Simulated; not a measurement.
# The valence band of CmCl3 as photoemission sees it, part 2 of 4

Aim: the valence spectrum of CmCl3 from He I to hard X-rays, and which orbitals make each feature. Spin–orbit coupling is left out of the bands throughout.

DFT, LDA, plane-wave PAW, default files, scalar-relativistic (the session's first sound run).

So far: The structure; Self-consistent run, DOS and bands.

In doubt: an open 5f shell, unless half filled, can sit in one of many states, so energies may not be the lowest and differences between runs may mislead.

### 2. Self-consistent run, DOS and bands (continued)

The broadened DOS, unweighted empty DOS by E, zero at the valence-band maximum; read off at these points:

| E (eV) | broadened DOS, unweighted empty DOS (states/eV/cell) |
| --- | --- |
| 1.500 | 4.2e-4 |
| 1.750 | 0.0263 |
| 2.000 | 0.846 |
| 2.250 | 6.80 |
| 2.500 | 20.1 |
| 2.651 | 23.3 |
| 2.750 | 20.5 |
| 3.000 | 7.02 |
| 3.250 | 0.707 |
| 3.500 | 0.0293 |
| 3.750 | 0.0196 |
| 4.000 | 0.155 |
| 4.250 | 0.641 |
| 4.500 | 1.70 |
| 4.750 | 2.75 |
| 5.000 | 3.64 |
| 5.250 | 5.49 |
| 5.500 | 7.66 |
| 5.750 | 8.67 |
| 6.000 | 8.37 |
| 6.250 | 8.53 |
| 6.500 | 9.40 |
| 6.551 | 9.51 |
| 6.750 | 8.82 |
| 7.000 | 6.31 |
| 7.250 | 5.61 |

The spectra weight each projected shell by its atomic cross section (Dirac–Hartree–Slater) and angular factor, for linear light with the analyser at 10° from the polarisation. Broadening, on top of any smearing of the DOS itself: a Gaussian of 0.2 eV and a Lorentzian of 0.05 eV plus 0.05 times the binding energy (full widths), Fermi edge at 77 K. Curves are cut 10 eV under the photon energy, above any shell that the free atom's threshold puts out of reach, or at the lower edge of the window: 11.2 eV at 21.2 eV, 21.7 eV at 40.8 eV, 21.7 eV at 1486.7 eV and 21.7 eV at 5414.7 eV. A star in tables and legends marks shells that hold the states left over by the projection (0.3 % of the filled ones), a stand-in for orbitals that the files don't project on. Dipole terms alone, which is rough above 3 keV; no background, satellites or final-state effects.

Share of each shell in the spectrum's area (%), by photon energy:

| shell | 21.2 eV | 40.8 eV | 1486.7 eV | 5414.7 eV |
| --- | --- | --- | --- | --- |
| Cm 6p | 0.0 | 32.0 | 12.4 | 44.2 |
| Cm 6d | 5.1 | 6.5 | 1.7 | 3.5 |
| Cm 5f | 4.5 | 47.9 | 60.3 | 30.9 |
| Cl 3s | 0.0 | 8.9 | 15.4 | 18.1 |
| Cl 3p | 90.3 | 4.6 | 10.0 | 2.8 |

At this lattice the functional leaves a pressure of -4.0 GPa, which narrows the bands against the functional's own equilibrium.

### 3. Antiparallel moments

This step: DFT, LDA+U, plane-wave PAW, default files, scalar-relativistic.

The spectrum can hang on the magnetic order, so an antiparallel start is tried.

File input.yaml:

```yaml
crystal:
  lattice:
    - [7.3743, 0.0, 0.0]
    - [-3.68715, 6.3863311351, 0.0]
    - [0.0, 0.0, 4.185]
  atoms:
    - { symbol: Cm, position: [0.6666666667, 0.3333333333, 0.75], spin: 7.0 }
    - { symbol: Cm, position: [0.3333333333, 0.6666666667, 0.25], spin: -7.0 }
    - { symbol: Cl, position: [0.3017999999, 0.9136, 0.75] }
    - { symbol: Cl, position: [0.9136, 0.6118000001, 0.25] }
    - { symbol: Cl, position: [0.6118000001, 0.6982000001, 0.75] }
    - { symbol: Cl, position: [0.6982000001, 0.0864, 0.25] }
    - { symbol: Cl, position: [0.0864, 0.3881999999, 0.75] }
    - { symbol: Cl, position: [0.3881999999, 0.3017999999, 0.25] }
magnetization:
  spin_polarized: true
kpoints:
  mp_grid: { grid: [3, 3, 6] }
  band_path:
    path:
      - [[0.0, 0.0, 0.0], [0.5, 0.0, 0.0], [0.333333, 0.333333, 0.0], [0.0, 0.0, 0.0], [0.0, 0.0, 0.5], [0.5, 0.0, 0.5], [0.333333, 0.333333, 0.5], [0.0, 0.0, 0.5]]
      - [[0.5, 0.0, 0.5], [0.5, 0.0, 0.0]]
      - [[0.333333, 0.333333, 0.5], [0.333333, 0.333333, 0.0]]
    npoints: 10
scf:
  occupations: { method: fermi_dirac, width: 0.02 }
  n_extra_bands: 20
hamiltonian:
  xc: lda
  pseudopotentials: { kind: paw }
  hubbard: [{ species: Cm, l: f, u_eff: 6 }]
output:
  forces: true
  stress: true
  dos:
    projected: true
    de: 0.05
    e_range: [-30, 12]
    nscf_kmesh: { grid: [6, 6, 10] }
  fatbands: true
```

Run with:

```sh
> dft run input.yaml --threads 4 --pin off --max-ram 8192MiB --backend cpu --events-out ev --progress --plain --runs-dir out
```

Numbers of over 12 decimals in the logs are rounded to 6 here.

The program printed:

```text
[...]
Cl: projections on atomic orbitals take those of the free atom [Ne] 3s2 3p5, of charge +0.00 (hamiltonian.pseudopotentials.projection_atoms); the dataset's partial waves leave at most 2.1e-7 of an orbital's norm unspanned inside its sphere
[...]
Crystal: 8 atoms, lattice volume = 197.091 Å³
Basis set: ecut = 420 eV, 3853 PW (Γ)
Bands: 59, of which v1, the nominal top of the filled ones, is band 39 counted from 1 (38 counted from 0)
Symmetry: 6 space group operations
[...]
k-points: 12 of 54 (time reversal used)
[...]
Starting moments: Σ|m| = 14 μB on 2 of 8 sites
Starting magnetic order: antiferromagnet; an inversion exchanges its spin sublattices: spin-degenerate at every k-point
[...]
SCF iter   1: F=—  HF=-37851.855383 eV  |F-HF|=—  |Δ(HF+E_count)|=         —  Δρ=4.09e-2 (↑4.08e-2 ↓4.09e-2)  dr2=3.19e1  dr2_m=2.30e-1  M=0.000 μB ∫|m|=14.374 μB  β_m=0.30  ethr=3.10e-3  ⟨swp⟩=6.0  Hψ=5025  notcnv=0  defer=69
[...]
SCF iter  10: F=-37844.317775 eV  HF=-37844.317775 eV  |F-HF|=1.72e-8  |Δ(HF+E_count)|=   4.69e-7  Δρ=1.98e-6 (↑1.85e-6 ↓1.98e-6)  dr2=4.19e-8  dr2_m=2.43e-10  M=0.000 μB ∫|m|=14.262 μB  ethr=1.28e-10  ⟨swp⟩=11.8  Hψ=7953  notcnv=0
SCF 1 converged in 10 iterations: F = -37844.317775 eV  dr2 = 4.19e-8
[...]
NSCF: frozen V_eff on 93 k-points
[...]
SCF converged after 10 iterations
Magnetization: 0.0000 μB (39.0000 up, 39.0000 down)
Absolute magnetization: 14.2614 μB (∫|ρ↑−ρ↓|, with the PAW one-centre terms)
[...]
Per-site moments (μB) at R_I (Å): [(6.790881, 1.179199), (-6.790882, 1.179199), (0.0045258, 1.179199), (-0.0045257, 1.179199), (0.0045258, 1.179199), (-0.0045257, 1.179199), (0.0045258, 1.179199), (-0.0045257, 1.179199)]
Free energy (F): -37844.317775 eV
[...]
Internal energy: -37844.317775 eV  (E = F + TS)
E sigma→0 (E₀):  -37844.317775 eV
Fermi energy:    7.455272 eV
[...]
--- Forces (eV/Å), atoms counted from 1 ---
  atom   1  Cm     0.00000000     0.00000000    -0.00000000
  atom   2  Cm    -0.00000000    -0.00000000     0.00000000
  atom   3  Cl     0.16866000    -0.01883398    -0.00000000
  atom   4  Cl     0.06802282    -0.15547774    -0.00000000
  atom   5  Cl    -0.10064070    -0.13664686     0.00000000
  atom   6  Cl    -0.16865908     0.01882938     0.00000000
  atom   7  Cl    -0.06801930     0.15548083     0.00000000
  atom   8  Cl     0.10063626     0.13664836    -0.00000000
  max |Σ_I F_I| component: 2.78e-17 eV/Å
--- Stress (GPa, compression-positive) ---
       -2.842785       0.000000       0.000000
       -0.000000      -2.842785       0.000000
        0.000000       0.000000      -3.253706
  P = ⅓ Tr σ = -2.9798 GPa (-29.798 kbar)
--- Band table (eV; the first three rows and the last of 24) ---
  k-point 0 ↑: bands = [... 35 lower, 4.8115, 5.1990, 5.2995, 5.2995, 9.5677, 10.2397, 10.2397, 10.5188, ... 16 higher]
  k-point 1 ↑: bands = [... 35 lower, 4.7241, 4.7948, 5.1557, 5.1557, 9.8507, 10.2717, 10.2717, 10.5644, ... 16 higher]
  k-point 2 ↑: bands = [... 35 lower, 4.6255, 4.6255, 4.9691, 4.9691, 10.3215, 10.5102, 10.5102, 10.5494, ... 16 higher]
  k-point 11 ↓: bands = [... 35 lower, 4.9732, 5.0221, 5.0232, 5.0830, 10.5133, 10.5343, 10.5756, 10.5938, ... 16 higher]
Occupation matrices written to <dir>
```

Wall time 2 min (4 threads of Intel Xeon Platinum 8259CL at 2.50GHz (Skylake/Cascade Lake), shared host); peak memory 1.8 GiB.

This step gave:

```
free energy                  : -37844.3178 eV
Fermi energy                 : 7.455 eV
absolute magnetization       : 14.26 μB
site moments                 : 6.791, -6.791, 0.004526, -0.004526, 0.004526, -0.004526, 0.004526, -0.004526 μB
symmetry operations          : 6
pressure                     : -2.980 GPa
gap on the k-mesh            : 4.267 eV
gap on the path              : 4.232 eV
least direct gap on the path : 4.268 eV
valence top on path          : 0.0346 eV
```

The electronic bands at the labelled points (eV, zero at the valence-band maximum; # counts the bands kept):

| point | up #22 | up #23 | up #24 | up #25 | down #22 | down #23 | down #24 | down #25 |
| --- | --- | --- | --- | --- | --- | --- | --- | --- |
| Γ | -0.49 | -0.10 | 0.00 | 0.00 | -0.49 | -0.10 | 0.00 | 0.00 |
| halfway | -0.41 | -0.25 | -0.21 | -0.02 | -0.41 | -0.25 | -0.21 | -0.02 |
| M | -0.57 | -0.51 | -0.18 | 0.04 | -0.57 | -0.51 | -0.18 | 0.04 |
| halfway | -0.60 | -0.44 | -0.14 | 0.02 | -0.60 | -0.44 | -0.14 | 0.02 |
| K | -0.66 | -0.37 | -0.12 | 0.00 | -0.66 | -0.37 | -0.12 | 0.00 |
| halfway | -0.49 | -0.29 | -0.15 | -0.03 | -0.49 | -0.29 | -0.15 | -0.03 |
| Γ | -0.49 | -0.10 | 0.00 | 0.00 | -0.49 | -0.10 | 0.00 | 0.00 |
| halfway | -0.73 | -0.59 | -0.26 | -0.26 | -0.73 | -0.59 | -0.26 | -0.26 |
| A | -0.49 | -0.49 | -0.49 | -0.49 | -0.49 | -0.49 | -0.49 | -0.49 |
| halfway | -0.50 | -0.48 | -0.37 | -0.33 | -0.50 | -0.48 | -0.37 | -0.33 |
| L | -0.47 | -0.44 | -0.21 | -0.15 | -0.47 | -0.44 | -0.21 | -0.15 |
| halfway | -0.41 | -0.36 | -0.23 | -0.17 | -0.41 | -0.36 | -0.23 | -0.17 |
| H | -0.33 | -0.28 | -0.28 | -0.22 | -0.33 | -0.28 | -0.28 | -0.22 |
| halfway | -0.46 | -0.42 | -0.35 | -0.31 | -0.46 | -0.42 | -0.35 | -0.31 |
| A | -0.49 | -0.49 | -0.49 | -0.49 | -0.49 | -0.49 | -0.49 | -0.49 |
| jump to L | -0.47 | -0.44 | -0.21 | -0.15 | -0.47 | -0.44 | -0.21 | -0.15 |
| halfway | -0.41 | -0.29 | -0.28 | -0.10 | -0.41 | -0.29 | -0.28 | -0.10 |
| M | -0.57 | -0.51 | -0.18 | 0.04 | -0.57 | -0.51 | -0.18 | 0.04 |
| jump to H | -0.33 | -0.28 | -0.28 | -0.22 | -0.33 | -0.28 | -0.28 | -0.22 |
| halfway | -0.53 | -0.30 | -0.21 | -0.14 | -0.53 | -0.30 | -0.21 | -0.14 |
| K | -0.66 | -0.37 | -0.12 | 0.00 | -0.66 | -0.37 | -0.12 | 0.00 |

Of the projections kept (Cm s, Cm d, Cm f, Cl s, Cl p, not projected), the largest for each band there; the rest of the weight can lie on other orbitals:

| point | up #22 | up #23 | up #24 | up #25 | down #22 | down #23 | down #24 | down #25 |
| --- | --- | --- | --- | --- | --- | --- | --- | --- |
| Γ | Cl p 0.86 | Cl p 0.98 | Cl p 0.98 | Cl p 0.98 | Cl p 0.86 | Cl p 0.98 | Cl p 0.98 | Cl p 0.98 |
| M | Cl p 0.94 | Cl p 0.94 | Cl p 0.95 | Cl p 0.96 | Cl p 0.94 | Cl p 0.94 | Cl p 0.95 | Cl p 0.96 |
| K | Cl p 0.93 | Cl p 0.95 | Cl p 0.96 | Cl p 0.96 | Cl p 0.93 | Cl p 0.95 | Cl p 0.96 | Cl p 0.96 |
| Γ | Cl p 0.86 | Cl p 0.98 | Cl p 0.98 | Cl p 0.98 | Cl p 0.86 | Cl p 0.98 | Cl p 0.98 | Cl p 0.98 |
| A | Cl p 0.93 | Cl p 0.93 | Cl p 0.92 | Cl p 0.92 | Cl p 0.93 | Cl p 0.93 | Cl p 0.92 | Cl p 0.92 |
| L | Cl p 0.94 | Cl p 0.93 | Cl p 0.94 | Cl p 0.93 | Cl p 0.94 | Cl p 0.93 | Cl p 0.94 | Cl p 0.93 |

This run's widths, added to any smearing of the DOS itself: Gaussian 0.3 eV, Lorentzian 0.05 eV plus 0.08 an eV of depth. Table of intensity by binding energy, zero at the valence-band maximum; values in % of the maximum within 13 eV:

| binding energy (eV) | 21.2 eV | 40.8 eV | 60 eV | 1486.7 eV | 5950 eV |
| --- | --- | --- | --- | --- | --- |
| 0 | 51.8 | 2.99 | 4.96 | 3.73 | 3.00 |
| 2 | 66.1 | 7.06 | 8.04 | 6.47 | 7.26 |
| 4 | 13.9 | 32.6 | 32.6 | 32.4 | 32.8 |
| 6 | 1.05 | 2.32 | 2.27 | 2.26 | 2.60 |
| 8 | 0.323 | 0.691 | 0.604 | 0.626 | 1.16 |
| 10 | 0.163 | 0.725 | 0.550 | 0.662 | 1.76 |
| 12 | - | 3.02 | 2.20 | 3.33 | 8.95 |
| 14 | - | 3.78 | 2.71 | 3.99 | 11.4 |
| 16 | - | 2.94 | 1.75 | 1.30 | 7.62 |
| 18 | - | 12.7 | 7.26 | 4.22 | 32.4 |
| 20 | - | 12.3 | 6.95 | 3.93 | 31.1 |

Maxima picked by a test of local sharpness, so broad peaks and shoulders can be missing; peaks within 0.45 eV of a curve's cut are left out. Valence peaks, by row:

| photon energy (eV) | binding energy (eV) | height (% of the maximum within 13 eV) | main shell | its share (%) |
| --- | --- | --- | --- | --- |
| 21.2 | 4.381 | 23.91 | Cm 5f | 60.36 |
| 21.2 | 2.431 | 62.74 | Cl 3p | 91.24 |
| 21.2 | 1.231 | 86.47 | Cl 3p | 94.77 |
| 21.2 | 0.7308 | 93.73 | Cl 3p | 96.41 |
| 21.2 | 0.3308 | 100 | Cl 3p | 97.42 |
| 40.8 | 20.18 | 12.66 | Cm 6p | 98.67 |
| 40.8 | 17.73 | 13.97 | Cm 6p | 97.5 |
| 40.8 | 12.98 | 10.03 | Cl 3s | 79.16 |
| 40.8 | 4.431 | 100 | Cm 5f | 99.23 |
| 40.8 | 1.281 | 7.499 | Cl 3p | 35.18 |
| 60 | 20.18 | 7.173 | Cm 6p | 98.03 |
| 60 | 17.73 | 7.953 | Cm 6p | 96.44 |
| 60 | 12.98 | 7.322 | Cl 3s | 88.15 |
| 60 | 4.431 | 100 | Cm 5f | 99.1 |
| 60 | 2.531 | 8.364 | Cl 3p | 53.94 |
| 60 | 1.231 | 9.392 | Cl 3p | 69.5 |
| 1487 | 20.18 | 4.054 | Cm 6p | 95.34 |
| 1487 | 17.73 | 4.62 | Cm 6p | 91.27 |
| 1487 | 12.98 | 11.64 | Cl 3s | 94.35 |
| 1487 | 4.431 | 100 | Cm 5f | 99.3 |
| 1487 | 1.231 | 7.317 | Cl 3p | 62.64 |
| 5950 | 20.18 | 32.16 | Cm 6p | 98.69 |
| 5950 | 17.73 | 35.57 | Cm 6p | 97.34 |
| 5950 | 12.98 | 30.52 | Cl 3s | 90.62 |
| 5950 | 4.431 | 100 | Cm 5f | 98.89 |
| 5950 | 1.281 | 7.526 | Cm 6d | 32.1 |

Spectra as before, but with a recipe of its own (widths, and in some runs the light), which changes peak heights and what is resolved: Gaussian 0.3 eV, Lorentzian 0.05 eV plus 0.08 times the binding energy, linear light, analyser at 10°, Fermi edge at 300 K; some photon energies differ too.

Side by side:

| quantity | this run | base run | difference |
| --- | --- | --- | --- |
| gap on the path (eV) | 4.2321 | 2.354 | 1.88 |
| least direct gap on the path (eV) | 4.2682 | 2.4428 | 1.83 |
| gap on the k-mesh (eV) | 4.2667 | 2.3601 | 1.91 |

The two runs differ clearly in the gap on the k-mesh: 4.27 eV against 2.36 eV.

At this level the gap is 4.23 eV on the path.

### 4. With a Hubbard U

Semilocal functionals spread d and f electrons too much; a Hubbard U localises them.

Edit input.yaml of step 3 so:

```diff
@@ -7,3 +7,3 @@
     - { symbol: Cm, position: [0.6666666667, 0.3333333333, 0.75], spin: 7.0 }
-    - { symbol: Cm, position: [0.3333333333, 0.6666666667, 0.25], spin: -7.0 }
+    - { symbol: Cm, position: [0.3333333333, 0.6666666667, 0.25], spin: 7.0 }
     - { symbol: Cl, position: [0.3017999999, 0.9136, 0.75] }
```

The program printed:

```text
[...]
Crystal: 8 atoms, lattice volume = 197.091 Å³
Basis set: ecut = 420 eV, 3853 PW (Γ)
Bands: 59, of which v1, the nominal top of the filled ones, is band 39 counted from 1 (38 counted from 0)
Symmetry: 12 space group operations
[...]
k-points: 12 of 54
[...]
Starting moments: Σ|m| = 14 μB on 2 of 8 sites
[...]
SCF iter   1: F=—  HF=-37851.875449 eV  |F-HF|=—  |Δ(HF+E_count)|=         —  Δρ=4.78e-2 (↑4.78e-2 ↓3.25e-2)  dr2=3.19e1  dr2_m=2.32e-1  M=14.000 μB ∫|m|=14.423 μB  β_m=0.30  ethr=3.10e-3  ⟨swp⟩=6.6  Hψ=5278  notcnv=0  defer=17
[...]
SCF iter  10: F=-37844.322890 eV  HF=-37844.322890 eV  |F-HF|=7.76e-9  |Δ(HF+E_count)|=   4.07e-7  Δρ=1.43e-6 (↑1.43e-6 ↓1.29e-6)  dr2=2.19e-8  dr2_m=4.92e-11  M=14.000 μB ∫|m|=14.307 μB  ethr=1.28e-10  ⟨swp⟩=11.6  Hψ=7229  notcnv=0
SCF 1 converged in 10 iterations: F = -37844.322890 eV  dr2 = 2.19e-8
[...]
SCF converged after 10 iterations
Magnetization: 14.0000 μB (46.0000 up, 32.0000 down)
Absolute magnetization: 14.3068 μB (∫|ρ↑−ρ↓|, with the PAW one-centre terms)
[...]
Per-site moments (μB) at R_I (Å): [(6.793031, 1.179199), (6.793031, 1.179199), (-0.019620, 1.179199), (-0.019620, 1.179199), (-0.019620, 1.179199), (-0.019620, 1.179199), (-0.019620, 1.179199), (-0.019620, 1.179199)]
Free energy (F): -37844.322890 eV
[...]
Internal energy: -37844.322890 eV  (E = F + TS)
E sigma→0 (E₀):  -37844.322890 eV
Fermi energy:    7.373309 eV
[...]
--- Forces (eV/Å), atoms counted from 1 ---
  atom   1  Cm     0.00000000     0.00000000    -0.00000000
  atom   2  Cm    -0.00000000    -0.00000000     0.00000000
  atom   3  Cl     0.17224002    -0.01749219    -0.00000000
  atom   4  Cl     0.07097133    -0.15791033    -0.00000000
  atom   5  Cl    -0.10126869    -0.14041814     0.00000000
  atom   6  Cl    -0.17224002     0.01749219     0.00000000
  atom   7  Cl    -0.07097133     0.15791033     0.00000000
  atom   8  Cl     0.10126869     0.14041814    -0.00000000
  max |Σ_I F_I| component: 1.11e-16 eV/Å
--- Stress (GPa, compression-positive) ---
       -2.855468       0.000000       0.000000
       -0.000000      -2.855468       0.000000
        0.000000       0.000000      -3.270085
  P = ⅓ Tr σ = -2.9937 GPa (-29.937 kbar)
--- Band table (eV; the first three rows and the last of 24) ---
  k-point 0 ↑: bands = [... 35 lower, 3.8397, 3.8397, 3.8451, 3.8451, 3.9243, 4.5379, 4.5379, 4.7906, ... 16 higher]
  k-point 1 ↑: bands = [... 35 lower, 3.6593, 3.6593, 3.8106, 4.3606, 4.3606, 4.5935, 4.5935, 4.7680, ... 16 higher]
  k-point 2 ↑: bands = [... 35 lower, 3.5390, 3.6575, 3.6575, 4.4397, 4.4397, 4.4574, 4.6187, 4.6465, ... 16 higher]
  k-point 11 ↓: bands = [... 35 lower, 10.5101, 10.5681, 10.5681, 10.6213, 10.6213, 10.6250, 10.6250, 10.6612, ... 16 higher]
Occupation matrices written to <dir>
```

Run time: 75 s. Hardware: 4 threads; peak memory 1.8 GiB; 3.9 min of CPU time.

This step gave:

| Quantity | Value |
| --- | --- |
| free energy | -37844.3229 eV |
| Fermi energy | 7.373 eV |
| absolute magnetization | 14.31 μB |
| site moments | 6.793, 6.793, -0.01962, -0.01962, -0.01962, -0.01962, -0.01962, -0.01962 μB |
| symmetry operations | 12 |
| pressure | -2.994 GPa |
| gap on the k-mesh | 4.075 eV |
| gap on the path | 4.045 eV |
| least direct gap on the path | 4.075 eV |
| valence top on path | 0.03 eV |

Electronic bands along the path, in eV, zero at the valence-band maximum; # counts the bands kept:

| point | up #29 | up #30 | up #31 | up #32 | down #15 | down #16 | down #17 | down #18 |
| --- | --- | --- | --- | --- | --- | --- | --- | --- |
| Γ | -0.52 | -0.12 | -0.03 | -0.03 | -0.48 | -0.11 | 0.00 | 0.00 |
| halfway | -0.42 | -0.25 | -0.19 | -0.04 | -0.41 | -0.28 | -0.27 | -0.02 |
| M | -0.56 | -0.42 | -0.14 | 0.03 | -0.62 | -0.59 | -0.28 | 0.02 |
| halfway | -0.59 | -0.39 | -0.09 | 0.03 | -0.66 | -0.51 | -0.22 | -0.03 |
| K | -0.63 | -0.35 | -0.01 | -0.01 | -0.77 | -0.41 | -0.13 | -0.13 |
| halfway | -0.50 | -0.29 | -0.14 | -0.04 | -0.53 | -0.33 | -0.20 | -0.05 |
| Γ | -0.52 | -0.12 | -0.03 | -0.03 | -0.48 | -0.11 | 0.00 | 0.00 |
| halfway | -0.70 | -0.60 | -0.25 | -0.25 | -0.79 | -0.62 | -0.31 | -0.31 |
| A | -0.49 | -0.49 | -0.49 | -0.49 | -0.51 | -0.51 | -0.51 | -0.51 |
| halfway | -0.48 | -0.48 | -0.32 | -0.32 | -0.53 | -0.53 | -0.41 | -0.41 |
| L | -0.44 | -0.44 | -0.12 | -0.12 | -0.49 | -0.49 | -0.26 | -0.26 |
| halfway | -0.36 | -0.36 | -0.14 | -0.14 | -0.44 | -0.44 | -0.28 | -0.28 |
| H | -0.27 | -0.27 | -0.19 | -0.19 | -0.39 | -0.39 | -0.31 | -0.31 |
| halfway | -0.42 | -0.42 | -0.29 | -0.29 | -0.49 | -0.49 | -0.39 | -0.39 |
| A | -0.49 | -0.49 | -0.49 | -0.49 | -0.51 | -0.51 | -0.51 | -0.51 |
| jump to L | -0.44 | -0.44 | -0.12 | -0.12 | -0.49 | -0.49 | -0.26 | -0.26 |
| halfway | -0.38 | -0.27 | -0.24 | -0.09 | -0.47 | -0.33 | -0.31 | -0.16 |
| M | -0.56 | -0.42 | -0.14 | 0.03 | -0.62 | -0.59 | -0.28 | 0.02 |
| jump to H | -0.27 | -0.27 | -0.19 | -0.19 | -0.39 | -0.39 | -0.31 | -0.31 |
| halfway | -0.52 | -0.29 | -0.16 | -0.16 | -0.56 | -0.35 | -0.21 | -0.21 |
| K | -0.63 | -0.35 | -0.01 | -0.01 | -0.77 | -0.41 | -0.13 | -0.13 |

Of the projections kept (Cm s, Cm d, Cm f, Cl s, Cl p, not projected), the largest for each band there; the rest of the weight can lie on other orbitals:

| point | up #29 | up #30 | up #31 | up #32 | down #15 | down #16 | down #17 | down #18 |
| --- | --- | --- | --- | --- | --- | --- | --- | --- |
| Γ | Cl p 0.84 | Cl p 0.98 | Cl p 0.98 | Cl p 0.98 | Cl p 0.87 | Cl p 0.98 | Cl p 0.98 | Cl p 0.98 |
| M | Cl p 0.95 | Cl p 0.93 | Cl p 0.95 | Cl p 0.95 | Cl p 0.95 | Cl p 0.95 | Cl p 0.96 | Cl p 0.96 |
| K | Cl p 0.93 | Cl p 0.94 | Cl p 0.96 | Cl p 0.96 | Cl p 0.95 | Cl p 0.96 | Cl p 0.96 | Cl p 0.96 |
| Γ | Cl p 0.84 | Cl p 0.98 | Cl p 0.98 | Cl p 0.98 | Cl p 0.87 | Cl p 0.98 | Cl p 0.98 | Cl p 0.98 |
| A | Cl p 0.92 | Cl p 0.92 | Cl p 0.92 | Cl p 0.92 | Cl p 0.94 | Cl p 0.94 | Cl p 0.94 | Cl p 0.94 |
| L | Cl p 0.93 | Cl p 0.93 | Cl p 0.93 | Cl p 0.93 | Cl p 0.95 | Cl p 0.95 | Cl p 0.95 | Cl p 0.95 |

Maxima picked by a test of local sharpness, so broad peaks and shoulders can be missing; peaks within 0.45 eV of a curve's cut are left out. Valence peaks, by row:

| photon energy (eV) | binding energy (eV) | height (% of the maximum within 13 eV) | main shell | its share (%) |
| --- | --- | --- | --- | --- |
| 21.2 | 4.424 | 23.82 | Cm 5f | 60.54 |
| 21.2 | 2.474 | 66.08 | Cl 3p | 86.4 |
| 21.2 | 1.274 | 88.38 | Cl 3p | 91.69 |
| 21.2 | 0.774 | 93.87 | Cl 3p | 94.15 |
| 21.2 | 0.324 | 100 | Cl 3p | 96 |
| 60 | 17.72 | 4.036 | Cm 6p | 95.87 |
| 60 | 4.424 | 100 | Cm 5f | 99.36 |
| 60 | 1.274 | 7.64 | Cl 3p | 66.73 |
| 1487 | 17.72 | 4.158 | Cm 6p | 92.64 |
| 1487 | 13.02 | 8.398 | Cl 3s | 92.41 |
| 1487 | 4.424 | 100 | Cm 5f | 99.36 |
| 1487 | 1.274 | 7.173 | Cl 3p | 62.22 |
| 5950 | 20.17 | 24.12 | Cm 6p | 98.73 |
| 5950 | 17.72 | 26.44 | Cm 6p | 97.45 |
| 5950 | 13.02 | 21.19 | Cl 3s | 88.97 |
| 5950 | 4.424 | 100 | Cm 5f | 99.02 |
| 5950 | 1.324 | 7.757 | Cl 3p | 40.48 |

Spectra as before, but with a recipe of its own (widths, and in some runs the light), which changes peak heights and what is resolved: Gaussian 0.3 eV, Lorentzian 0.05 eV plus 0.08 times the binding energy, unpolarised light, analyser at 54.7°, Fermi edge at 300 K; some photon energies differ too.

The two runs compared:

| quantity | this run | base run | difference |
| --- | --- | --- | --- |
| gap on the path (eV) | 4.0449 | 2.354 | 1.69 |
| least direct gap on the path (eV) | 4.0749 | 2.4428 | 1.63 |
| gap on the k-mesh (eV) | 4.0749 | 2.3601 | 1.71 |

The two runs differ clearly in the gap on the k-mesh: 4.07 eV against 2.36 eV.

[end of part 2 of 4]

[Logs are printed without paths, hosts, clocks, repeated set-up lines and the standing remarks that a program may print on its own settings, such as how far it seeks lower states.]

[Hosts, paths, dates, database ids (printed as entryN), source tags and the programs' standing remarks are cut or masked in the printed files.]

[Maps of the electrostatic potential energy from the program leave out the sawtooth potential of an applied field or a dipole correction, so their vacuum need not be flat; work functions include it.]

[Peak lists hold at most the 14 tallest peaks of each spectrum; further lines can be left out.]
